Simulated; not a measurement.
# Monolayer SiS2, strain -3 %: surface electronic structure, part 3 of 3

Aim: the bands that angle-resolved photoemission would see on monolayer SiS2, strain -3 %, and the vacuum level.

DFT, PBEsol, plane-wave PAW, scalar-relativistic; PAW set soft_1.

So far, gap on the k-mesh (eV): step 2 (relaxation) 3.30.

**3. Bands by layer (continued)**

Shapes are the site's partial DOS without matrix elements, which overweights lines from ligand s bands. Emission peaks, by row:

```
                line  energy (eV)  height (%)
            S K-beta       -1.618       95.56
            S K-beta       -0.718         100
 S K-beta, E along x       -1.868       87.57
 S K-beta, E along x       -0.668       75.98
 S K-beta, E along y       -0.568       118.2
 S K-beta, E along z       -4.018       44.04
 S K-beta, E along z       -1.568       123.4
              S L2,3       -11.92         100
              S L2,3       -5.618        20.8
              S L2,3       -2.118        10.6
           Si K-beta       -11.97       66.27
           Si K-beta       -3.968         100
Si K-beta, E along x       -12.07       71.67
Si K-beta, E along x       -4.118       94.02
Si K-beta, E along y       -12.02       56.99
Si K-beta, E along y       -3.668       107.6
Si K-beta, E along z       -11.92       71.01
Si K-beta, E along z       -4.068       104.6
             Si L2,3       -13.87       88.13
             Si L2,3       -7.018         100
             Si L2,3       -5.768       73.58
             Si L2,3       -3.918       13.06
             Si L2,3       -0.618       5.104
```

Broadened DOS, unweighted empty DOS against E, zero at the valence-band maximum; read off at these points:

E (eV), broadened DOS, unweighted empty DOS (states/eV/cell) and a bar:
```
    -0.94        0.0 
    -0.64        0.0 
    -0.34        0.0 
    -0.04        0.0 
     0.06        0.0 
     0.36        0.0 
     0.66        0.0 
     0.96        0.0 
     1.26        0.0 
     1.66        0.0 
     1.96        0.0 
     2.26        0.0 
     2.56        0.0 
     2.86        0.2 
     3.16        1.6 #####
     3.56        5.9 #################
     3.86        7.9 #######################
     4.16        8.5 ########################
     4.46        8.1 #######################
     4.76        8.2 #######################
     5.16        8.9 #########################
     5.46        9.5 ###########################
     5.76       10.5 ##############################
```

Recipe: projected DOS times atomic cross section and asymmetry factor (unpolarised light, 54.7° from the beam), occupied states only, Fermi edge at 300 K, a Lorentzian width of 0.1 eV growing by 0.05 eV per eV of binding energy, and a resolution of 0.2 eV. Each atom is damped by exp[−depth/(λ cos θ)], θ = 30° from the normal, λ from the universal curve. Curves are cut 10 eV under the photon energy, above any shell that the free atom's threshold puts out of reach, or at the lower edge of the window: 10.6 eV at 21.2 eV, 16.2 eV at 100 eV, 16.2 eV at 1486.7 eV, 16.2 eV at 5414.7 eV and 16.2 eV at 9251.7 eV. Matrix elements of the solid and inelastic losses aren't modelled, nor non-dipole terms, which matter above 3 keV.

Share of each shell in the spectrum's area (%), by photon energy:

```
shell  21.2 eV  100 eV  1486.7 eV  5414.7 eV  9251.7 eV
 S 3s      0.0    22.2       51.9       71.9       77.3
 S 3p     97.0    64.7       35.8       15.5       10.1
Si 3s      0.8     4.5        9.2       11.5       11.8
Si 3p      2.2     8.6        3.1        1.2        0.7
```

Regions along c: top from 10.3 to 14.6 Å, middle from 8.4 to 9.6 Å. The top region's edge passes close to a layer, so the weights are only a guide.

States with weight above 0.08 nearest the zero at X of the zone, within the window kept, -6.3 to 6.9 eV (levels that the program groups as degenerate share a row):

```
E (eV)  weight, total  weight, top  weight, middle
 -3.92           2.00         0.54            0.31
 -3.46           2.00         0.49            0.34
 -3.00           2.00         0.54            0.36
 -1.92           2.00         0.59            0.37
 -1.64           2.00         0.61            0.14
 -1.54           2.00         0.57            0.34
 -0.82           2.00         0.53            0.23
 -0.66           2.00         0.54            0.22
 -0.35           2.00         0.59            0.18
  3.86           2.00         0.53            0.59
```

States with weight above 0.08 nearest the zero at Γ of the zone, within the window kept, -6.3 to 6.9 eV (levels that the program groups as degenerate share a row):

```
E (eV)  weight, total  weight, top  weight, middle
 -1.92           1.00         0.26            0.16
 -1.76           1.00         0.30            0.14
 -1.55           1.00         0.32            0.16
 -1.05           1.00         0.29            0.10
 -0.95           1.00         0.27            0.14
 -0.81           1.00         0.29            0.09
 -0.41           1.00         0.28            0.11
 -0.35           1.00         0.30            0.10
 -0.19           1.00         0.27            0.10
 -0.10           1.00         0.26            0.11
```

States with weight above 0.08 nearest the zero at Y of the zone, within the window kept, -6.3 to 6.9 eV (levels that the program groups as degenerate share a row):

```
E (eV)  weight, total  weight, top  weight, middle
 -3.20           2.00         0.51            0.36
 -2.46           2.00         0.51            0.38
 -2.23           2.00         0.58            0.16
 -1.78           2.00         0.56            0.37
 -1.65           2.00         0.57            0.19
 -0.79           2.00         0.58            0.23
 -0.35           2.00         0.56            0.21
 -0.21           2.00         0.59            0.15
  3.25           2.00         0.43            0.46
  3.79           2.00         0.55            0.40
```

States with weight above 0.08 nearest the zero at S of the zone, within the window kept, -6.3 to 6.9 eV (levels that the program groups as degenerate share a row):

```
E (eV)  weight, total  weight, top  weight, middle
 -3.79           2.00         0.46            0.43
 -3.68           2.00         0.47            0.46
 -2.44           2.00         0.55            0.25
 -2.30           2.00         0.57            0.23
 -2.02           2.00         0.59            0.26
 -1.31           2.00         0.59            0.31
 -0.90           2.00         0.59            0.19
 -0.42           2.00         0.55            0.21
 -0.05           2.00         0.57            0.17
  3.97           2.00         0.55            0.45
```

The largest force component on a free atom is 0.041 eV/Å, a little over the usual target of 0.03 eV/Å.

**4. Summary of results**

| Property | Result |
| --- | --- |
| ionisation potential | 6.42 eV |
| electron affinity (Kohn–Sham) | 3.18 eV |

What this shows: The valence top of monolayer SiS2, strain -3 % lies 6.42 eV below the vacuum and the lowest empty level 3.18 eV. At 21.2 eV the valence spectrum has its highest listed peaks within 10.2 eV at 0.6 eV (S 3p), 1.8 eV (S 3p), 3.5 eV (S 3p) and 3.9 eV (S 3p). At 1486.7 eV the valence spectrum has its highest listed peaks within 13 eV at 0.7 eV (S 3p), 1.8 eV (S 3p), 4.4 eV (S 3p), 5.6 eV (S 3s) and 11.9 eV (S 3s). The shell named is the one with most of the intensity, cross sections included, not always the one with most states there. In the main run, from 1486.7 eV towards hard X-rays the S 3s share grows by 25 points, as its cross section falls more slowly with photon energy than those of the shells it gains on. The structure comes from a computed Materials Project entry, not from a measurement. The strain counts from the parent's lattice, not from this functional's own. Where the k-mesh misses a band edge that the path finds, ionisation potential and affinity are moved to the path's edges (step: bands). The affinity uses the Kohn–Sham gap, which is too small, so the true affinity is lower and the true ionisation potential usually higher.

Wall times of the underlying runs (SiS2, 12 atoms, cutoff 420 eV), all on 4 threads of AMD EPYC (Zen 3), shared host:

| run | level | k-mesh | wall time |
| --- | --- | --- | --- |
| relaxation of atoms | PBEsol+D3(BJ) | 4×4×1 | 43 s |
| SCF, states at listed k-points and DOS | PBEsol | 4×6×1 | 72 s |

[Logs are printed without paths, hosts, clocks, repeated set-up lines and the standing remarks that a program may print on its own settings, such as how far it seeks lower states.]

[Hosts, paths, dates, database ids (printed as entryN), source tags and the programs' standing remarks are cut or masked in the printed files.]

[Maps of the electrostatic potential energy from the program leave out the sawtooth potential of an applied field or a dipole correction, so their vacuum need not be flat; work functions include it.]
